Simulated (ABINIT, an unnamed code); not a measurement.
# Rb (Im-3m): phonons and their coupling to the electrons, part 5 of 7

Aim: phonons of metallic Rb (Im-3m) and how strongly they couple to the electrons.

ABINIT 10.8.3; DFT PBE, scalar-relativistic, plane waves, PseudoDojo norm-conserving pseudopotentials.

So far. Step 7 (Dispersion): All branches are real along the path. Step 8 (Density of states): At 300 K the heat capacity has reached 100 % of the Dulong-Petit value. The relaxed cell has a = 5.677 Å (conventional setting).

The database entry behind the starting cell lists a temperature near 78 K, so it need not match the best structure at ambient conditions.

## (10) Coupling on the Fermi surface

The double-delta sum over the Fermi surface is done by tetrahedra, which need no width.

Input file eph.abi:

```
# electron-phonon driver
optdriver 7
eph_task 1
getwfk_filepath "nscfo_WFK"
getddb_filepath "all_DDB"
getdvdb_filepath "all_DVDB"
ddb_ngqpt 6 6 6
eph_intmeth 2
eph_fsewin 0.15
symdynmat 0
dipdip 0
dipquad 0
quadquad 0
ph_ngqpt 18 18 18
ph_nqshift 1
ph_qshift 0.0 0.0 0.0
ph_intmeth 1
ph_smear 3.0 meV
ph_ndivsm 8
ph_nqpath 6
ph_qpath 
    0.0 0.0 0.0
    0.5 -0.5 0.5
    0.0 0.0 0.5
    0.0 0.0 0.0
    0.25 0.25 0.25
    0.5 -0.5 0.5
prtphdos 0

# basis, mesh and filling
ecut 20.0
ngkpt 24 24 24
nshiftk 1
shiftk 0.0 0.0 0.0
istwfk *1
occopt 7
tsmear 0.01
nband 10
nstep 100
diemac 1000000.0
prtebands 0
prtgsr 0

# cell and atoms
acell 3*1.0 Angstrom
rprim 
    -2.838323223 2.838323223 2.838323223
    2.838323223 -2.838323223 2.838323223
    2.838323223 2.838323223 -2.838323223
ntypat 1
znucl 37
natom 1
typat 1
xred 
    0.0 0.0 0.0
pp_dirpath "./pseudo"
pseudos "Rb.upf"
```

On the command line:

```bash
mrgdv merge all_DVDB dfpt_gammao_POT1 dfpt_qo_DS10_POT1 dfpt_qo_DS10_POT3 dfpt_qo_DS11_POT1 dfpt_qo_DS11_POT3 dfpt_qo_DS12_POT1 dfpt_qo_DS12_POT2 dfpt_qo_DS12_POT3 dfpt_qo_DS13_POT1 dfpt_qo_DS14_POT1 dfpt_qo_DS14_POT3 dfpt_qo_DS15_POT1 dfpt_qo_DS1_POT1 dfpt_qo_DS1_POT2 dfpt_qo_DS2_POT1 dfpt_qo_DS2_POT2 dfpt_qo_DS3_POT1 dfpt_qo_DS3_POT2 dfpt_qo_DS4_POT1 dfpt_qo_DS4_POT3 dfpt_qo_DS5_POT1 dfpt_qo_DS5_POT2 dfpt_qo_DS5_POT3 dfpt_qo_DS6_POT1 dfpt_qo_DS6_POT3 dfpt_qo_DS7_POT1 dfpt_qo_DS8_POT1 dfpt_qo_DS8_POT2 dfpt_qo_DS9_POT1
OMP_NUM_THREADS=1 mpirun -n 16 abinit eph.abi > eph.log
```

eph.abo, the main output file:

```text
[banners, grids, parts of the stress and lines that vanish by symmetry left out]
- input  file    -> eph.abi
- output file    -> eph.abo
- root for input  files -> ephi
- root for output files -> epho

 Symmetries : space group Im -3 m (#229); Bravais cI (body-center cubic)
================================================================================
 Values of the parameters that define the memory need of the present run
     intxc =       0    ionmov =       0      iscf =       7    lmnmax =       7
     lnmax =       7     mgfft =      40  mpssoang =       4    mqgrid =    3001
     natom =       1  nloc_mem =       1    nspden =       1   nspinor =       1
    nsppol =       1      nsym =      48    n1xccc =    2501    ntypat =       1
    occopt =       7   xclevel =       2
-    mband =          10        mffmem =           1         mkmem =          26
       mpw =        2659          nfft =       64000          nkpt =         413
================================================================================
================================================================================

--------------------------------------------------------------------------------
------------- Echo of variables that govern the present computation ------------
--------------------------------------------------------------------------------
-
- outvars: echo of selected default values
-   iomode0 =  0 , fftalg0 =312 , wfoptalg0 =  0
-
- outvars: echo of global parameters not present in the input file
-  max_nthreads =    1
-
 -outvars: echo values of preprocessed input variables --------
            acell      1.8897261259E+00  1.8897261259E+00  1.8897261259E+00 Bohr
              amu      8.54678000E+01
        ddb_ngqpt        6    6    6
           dipdip           0
          dipquad           0
             ecut      2.00000000E+01 Hartree
       eph_fsewin      1.50000000E-01 Hartree
-          fftalg         312
           istwfk        1    0    0    0    0    0    0    0    0    0
                         0    0    1    0    0    0    0    0    0    0
                         0    0    0    0    0    0    0    0    0    0
                         0    0    0    0    0    0    0    0    0    0
                         0    0    0    0    0    0    0    0    0    0
                       outvar_i_n : Printing only first  50 k-points.
              ixc     -101130
              kpt      0.00000000E+00  0.00000000E+00  0.00000000E+00
                       4.16666667E-02  0.00000000E+00  0.00000000E+00
                       8.33333333E-02  0.00000000E+00  0.00000000E+00
                       1.25000000E-01  0.00000000E+00  0.00000000E+00
                       [...]
                       outvar_i_n : Printing only first  50 k-points.
         kptrlatt       24    0    0      0   24    0      0    0   24
          kptrlen      2.22962891E+02
P           mkmem          26
            natom           1
            nband          10
            ngfft          40      40      40
             nkpt         413
            nstep         100
             nsym          48
           ntypat           1
              occ      2.000000  2.000000  2.000000  2.000000  1.000000  0.000000
                       0.000000  0.000000  0.000000  0.000000
                       2.000000  2.000000  2.000000  2.000000  1.000000  0.000000
                       0.000000  0.000000  0.000000  0.000000
                       [...]
                       prtocc : prtvol=0, do not print more k-points.
           occopt           7
        optdriver           7
       ph_intmeth        1
        ph_ndivsm           8
         ph_ngqpt       18   18   18
        ph_nqpath           6
         ph_smear      1.10247967E-04 Hartree
        prtebands           0
           prtgsr           0
         prtphdos           0
         quadquad           0
            rprim     -2.8383232230E+00  2.8383232230E+00  2.8383232230E+00
                       2.8383232230E+00 -2.8383232230E+00  2.8383232230E+00
                       2.8383232230E+00  2.8383232230E+00 -2.8383232230E+00
          spgroup         229
        symdynmat        0
           symrel      1  0  0   0  1  0   0  0  1      -1  0  0   0 -1  0   0  0 -1
                      -1 -1 -1   0  0  1   0  1  0       1  1  1   0  0 -1   0 -1  0
                       0  1  0   1  0  0  -1 -1 -1       0 -1  0  -1  0  0   1  1  1
                       0  0  1  -1 -1 -1   1  0  0       0  0 -1   1  1  1  -1  0  0
                       [...]
            typat      1
              wtk        0.00007    0.00087    0.00087    0.00087    0.00087    0.00087
                         0.00087    0.00087    0.00087    0.00087    0.00087    0.00087
                         0.00043    0.00174    0.00347    0.00347    0.00347    0.00347
                         0.00347    0.00347    0.00347    0.00347    0.00347    0.00347
                       [...]
                       outvars : Printing only first  50 k-points.
            znucl       37.00000

================================================================================

 chkinp: Checking input parameters for consistency.

================================================================================
== DATASET  1 ==================================================================
-   mpi_nproc: 16, omp_nthreads: 1 (-1 if OMP is not activated)

--- !DatasetInfo
iteration_state: {dtset: 1, }
dimensions: {natom: 1, nkpt: 413, mband: 10, nsppol: 1, nspinor: 1, nspden: 1, mpw: 2659, }
cutoff_energies: {ecut:  20.0, pawecutdg:  -1.0, }
electrons: {nelect:   9.00000000E+00, charge:   0.00000000E+00, occopt:   7.00000000E+00, tsmear:   1.00000000E-02, }
meta: {optdriver: 7, eph_task: 1, }
...

 mkfilename: getwfk from: nscfo_WFK

 mkfilename: getddb from: all_DDB

 mkfilename: getdvdb from: all_DVDB

- Reading GS states from WFK file: nscfo_WFK
- Reading DDB from file: all_DDB
- Reading DVDB from file: all_DVDB

  ==== Info on the Cryst% object ====
 Real(R)+Recip(G) space primitive vectors, cartesian coordinates (Bohr,Bohr^-1):
 R(1)= -5.3636535  5.3636535  5.3636535  G(1)=  0.0000000  0.0932200  0.0932200
 R(2)=  5.3636535 -5.3636535  5.3636535  G(2)=  0.0932200  0.0000000  0.0932200
 R(3)=  5.3636535  5.3636535 -5.3636535  G(3)=  0.0932200  0.0932200  0.0000000
 Unit cell volume ucvol=  6.1722306E+02 bohr^3
 Angles (23,13,12)=  1.09471221E+02  1.09471221E+02  1.09471221E+02 degrees
 Time-reversal symmetry is present
 Reduced atomic positions [iatom, xred, symbol]:
    1)    0.0000000  0.0000000  0.0000000  Rb

 DDB file with 16 blocks has been read.
- Cannot find dielectric tensor and Born effective charges in DDB file: all_DDB
 Values initialized with zeros.
- Cannot find quadrupole tensor in DDB file: all_DDB
 Values initialized with zeros.
       Homogeneous q point set in the B.Z.
 Grid q points  :      216
 greater than 80, so only write 20 of them
  1)   0.00000000E+00  0.00000000E+00  0.00000000E+00
  2)   1.66666667E-01  0.00000000E+00  0.00000000E+00
  3)   3.33333333E-01  0.00000000E+00  0.00000000E+00
  4)   5.00000000E-01  0.00000000E+00  0.00000000E+00
  5)  -3.33333333E-01  0.00000000E+00  0.00000000E+00
  6)  -1.66666667E-01  0.00000000E+00  0.00000000E+00
  7)   0.00000000E+00  1.66666667E-01  0.00000000E+00
  8)   1.66666667E-01  1.66666667E-01  0.00000000E+00
  9)   3.33333333E-01  1.66666667E-01  0.00000000E+00
 10)   5.00000000E-01  1.66666667E-01  0.00000000E+00
 11)  -3.33333333E-01  1.66666667E-01  0.00000000E+00
 12)  -1.66666667E-01  1.66666667E-01  0.00000000E+00
 13)   0.00000000E+00  3.33333333E-01  0.00000000E+00
 14)   1.66666667E-01  3.33333333E-01  0.00000000E+00
 15)   3.33333333E-01  3.33333333E-01  0.00000000E+00
 16)   5.00000000E-01  3.33333333E-01  0.00000000E+00
 17)  -3.33333333E-01  3.33333333E-01  0.00000000E+00
 18)  -1.66666667E-01  3.33333333E-01  0.00000000E+00
 19)   0.00000000E+00  5.00000000E-01  0.00000000E+00
 20)   1.66666667E-01  5.00000000E-01  0.00000000E+00

 The interatomic forces have been obtained

--- Pseudopotential description ------------------------------------------------
- pspini: atom type   1  psp file is ./pseudo/Rb.upf

   3.05146072E+02                                ecore*ucvol(ha*bohr**3)
--------------------------------------------------------------------------------

 Linear tetrahedron method.
 Mesh step:  10.0 (meV) with npts: 3831
 From emin: -31.3 to emax:   7.0 (eV)
 Number of k-points in the IBZ: 413
 Fermi level:   4.75937610E-01 (eV)
 Total electron DOS at Fermi level in states/eV:   9.11171470E-01
 Total number of electrons at eF:    9.0

- Writing electron DOS to file: epho_EDOS

 ==== Fermi surface info ====
 FS integration done with tetrahedron method
 Total number of k-points in the full mesh: 13824
 For spin: 1
    Number of BZ k-points close to the Fermi surface: 13824 [100.0 %]
    Maximum number of bands crossing the Fermi level: 5
    min band: 5
    Max band: 9

 q-point =    0.000000E+00    0.000000E+00    0.000000E+00
 Mode number    Frequency (Ha)  Linewidth (Ha)  Lambda(q,n)
    1        0.000000E+00    0.000000E+00    0.000000E+00
    2        0.000000E+00    0.000000E+00    0.000000E+00
    3        0.000000E+00    0.000000E+00    0.000000E+00

 q-point =    1.666667E-01    0.000000E+00    0.000000E+00
 Mode number    Frequency (Ha)  Linewidth (Ha)  Lambda(q,n)
    1        2.204403E-05   -7.524368E-12   -1.987867E-04
    2        6.777044E-05   -1.802370E-11   -5.038052E-05
    3        1.061797E-04    1.831307E-07    2.085343E-01

 q-point =    3.333333E-01    0.000000E+00    0.000000E+00
 Mode number    Frequency (Ha)  Linewidth (Ha)  Lambda(q,n)
    1        3.681676E-05    4.941721E-12    4.680439E-05
    2        1.178783E-04   -1.873908E-11   -1.731331E-05
    3        1.861446E-04    2.751203E-07    1.019345E-01

 q-point =    5.000000E-01    0.000000E+00    0.000000E+00
 Mode number    Frequency (Ha)  Linewidth (Ha)  Lambda(q,n)
    1        4.187920E-05    7.507569E-08    5.495434E-01
    2        1.364142E-04    9.768520E-08    6.739206E-02
    3        2.153069E-04    2.973758E-07    8.235485E-02

 q-point =    1.666667E-01    1.666667E-01    0.000000E+00
 Mode number    Frequency (Ha)  Linewidth (Ha)  Lambda(q,n)
[...]
q-point =    3.333333E-01    1.666667E-01    0.000000E+00
 Mode number    Frequency (Ha)  Linewidth (Ha)  Lambda(q,n)
[...]
q-point =    3.333333E-01    3.333333E-01    0.000000E+00
 Mode number    Frequency (Ha)  Linewidth (Ha)  Lambda(q,n)
[...]
q-point =    1.666667E-01    1.666667E-01    1.666667E-01
 Mode number    Frequency (Ha)  Linewidth (Ha)  Lambda(q,n)
[...]
q-point =    3.333333E-01    1.666667E-01    1.666667E-01
 Mode number    Frequency (Ha)  Linewidth (Ha)  Lambda(q,n)
[...]
q-point =   -1.666667E-01    1.666667E-01    1.666667E-01
 Mode number    Frequency (Ha)  Linewidth (Ha)  Lambda(q,n)
[...]
q-point =   -3.333333E-01    3.333333E-01    1.666667E-01
 Mode number    Frequency (Ha)  Linewidth (Ha)  Lambda(q,n)
[...]
q-point =    5.000000E-01    5.000000E-01    1.666667E-01
 Mode number    Frequency (Ha)  Linewidth (Ha)  Lambda(q,n)
[...]
q-point =   -3.333333E-01    5.000000E-01    1.666667E-01
 Mode number    Frequency (Ha)  Linewidth (Ha)  Lambda(q,n)
[...]
q-point =   -3.333333E-01    3.333333E-01    3.333333E-01
 Mode number    Frequency (Ha)  Linewidth (Ha)  Lambda(q,n)
[...]
3        1.779440E-04    1.616420E-07    6.553704E-02

 q-point =    5.000000E-01    5.000000E-01    3.333333E-01
 Mode number    Frequency (Ha)  Linewidth (Ha)  Lambda(q,n)
    1        1.715714E-04    7.397843E-08    3.226373E-02
    2        1.867641E-04    4.848459E-08    1.784499E-02
    3        2.042634E-04    1.114646E-07    3.429692E-02

 q-point =    5.000000E-01    5.000000E-01    5.000000E-01
 Mode number    Frequency (Ha)  Linewidth (Ha)  Lambda(q,n)
    1        2.010486E-04    5.434926E-08    1.726198E-02
    2        2.010486E-04    5.434926E-08    1.726198E-02
    3        2.010486E-04    5.717899E-08    1.816074E-02

 lambda=   0.1862

== END DATASET(S) ==============================================================
================================================================================

 -outvars: echo values of variables after computation
            acell      1.8897261259E+00  1.8897261259E+00  1.8897261259E+00 Bohr
           etotal      0.0000000000E+00
            fcart      0.0000000000E+00  0.0000000000E+00  0.0000000000E+00
           strten      0.0000000000E+00  0.0000000000E+00  0.0000000000E+00
================================================================================
```

Hardware: 16 MPI ranks of Arm Neoverse N1, shared host.

Read from the output:

| Item | Value |
| --- | --- |
| electron-phonon coupling constant | 0.1862 |
| density of states at the Fermi level | 0.9112 states/eV/cell |
| logarithmic mean frequency weighted by the coupling | 36.8 K |

Couplings of single modes at the solved wavevectors; frequencies and widths converted from Hartree. Mode couplings, the first 40 of 45 rows:

| q (fractions) | mode | frequency (cm⁻¹) | lambda | linewidth (GHz) |
| --- | --- | --- | --- | --- |
| 0.1667 0 0 | 1 | 4.8 | -2.00e-4 | 0 |
| 0.1667 0 0 | 2 | 14.9 | -1.00e-4 | 0 |
| 0.1667 0 0 | 3 | 23.3 | 0.2085 | 1.2 |
| 0.3333 0 0 | 1 | 8.1 | 0 | 0 |
| 0.3333 0 0 | 2 | 25.9 | 0 | 0 |
| 0.3333 0 0 | 3 | 40.9 | 0.1019 | 1.81 |
| 0.5 0 0 | 1 | 9.2 | 0.5495 | 0.49 |
| 0.5 0 0 | 2 | 29.9 | 0.0674 | 0.64 |
| 0.5 0 0 | 3 | 47.3 | 0.0824 | 1.96 |
| 0.1667 0.1667 0 | 1 | 13.7 | 0.1578 | 0.31 |
| 0.1667 0.1667 0 | 2 | 22.6 | 0.034 | 0.19 |
| 0.1667 0.1667 0 | 3 | 36.3 | 0.1005 | 1.41 |
| 0.3333 0.1667 0 | 1 | 16.4 | 0.0884 | 0.25 |
| 0.3333 0.1667 0 | 2 | 31.9 | 0.0257 | 0.28 |
| 0.3333 0.1667 0 | 3 | 44.6 | 0.0731 | 1.55 |
| 0.3333 0.3333 0 | 1 | 19.9 | 0.0487 | 0.21 |
| 0.3333 0.3333 0 | 2 | 40.9 | 0.0489 | 0.87 |
| 0.3333 0.3333 0 | 3 | 40.9 | 0.0491 | 0.87 |
| 0.1667 0.1667 0.1667 | 1 | 25.1 | 0.0411 | 0.27 |
| 0.1667 0.1667 0.1667 | 2 | 25.1 | 0.0419 | 0.28 |
| 0.1667 0.1667 0.1667 | 3 | 42.6 | 0.0727 | 1.4 |
| 0.3333 0.1667 0.1667 | 1 | 26.2 | 0.0492 | 0.36 |
| 0.3333 0.1667 0.1667 | 2 | 34.1 | 0.0409 | 0.51 |
| 0.3333 0.1667 0.1667 | 3 | 41.9 | 0.0652 | 1.22 |
| -0.1667 0.1667 0.1667 | 1 | 21.2 | 0.0604 | 0.29 |
| -0.1667 0.1667 0.1667 | 2 | 21.2 | 0.0604 | 0.29 |
| -0.1667 0.1667 0.1667 | 3 | 24.8 | 0.1929 | 1.26 |
| -0.3333 0.3333 0.1667 | 1 | 22.4 | 0.0502 | 0.27 |
| -0.3333 0.3333 0.1667 | 2 | 30.3 | 0.0265 | 0.26 |
| -0.3333 0.3333 0.1667 | 3 | 40.1 | 0.0763 | 1.3 |
| 0.5 0.5 0.1667 | 1 | 22.2 | 0.0371 | 0.19 |
| 0.5 0.5 0.1667 | 2 | 34 | 0.0202 | 0.25 |
| 0.5 0.5 0.1667 | 3 | 46.4 | 0.0629 | 1.44 |
| -0.3333 0.5 0.1667 | 1 | 26.3 | 0.0574 | 0.42 |
| -0.3333 0.5 0.1667 | 2 | 38.8 | 0.0306 | 0.49 |
| -0.3333 0.5 0.1667 | 3 | 43.9 | 0.0516 | 1.06 |
| -0.3333 0.3333 0.3333 | 1 | 37.7 | 0.0185 | 0.28 |
| -0.3333 0.3333 0.3333 | 2 | 37.7 | 0.0185 | 0.28 |
| -0.3333 0.3333 0.3333 | 3 | 39.1 | 0.0655 | 1.06 |
| 0.5 0.5 0.3333 | 1 | 37.7 | 0.0323 | 0.49 |

ω_log is not in the output file: it is worked out here from the mode couplings with the weights of the stars. The run also writes an interpolated α²F; it is smeared by 3 meV, which distorts soft spectra, and is not used here.

λ sums to 0.19 on the q mesh, where the acoustic modes at Γ count as zero; the strongest single coupling, 0.55, is that of mode 1 at q = (0.5 0 0) (the Gaussian sums give totals of 0.19 and 0.19).

(Part 5 of 7 ends here.)

[Host names and launcher messages were left out of these logs when they were recorded.]

[Logs are printed without paths, hosts, clocks, repeated set-up lines and the standing remarks that a program may print on its own settings, such as how far it seeks lower states.]

[Hosts, paths, dates, database ids (printed as entryN), source tags and the programs' standing remarks are cut or masked in the printed files.]
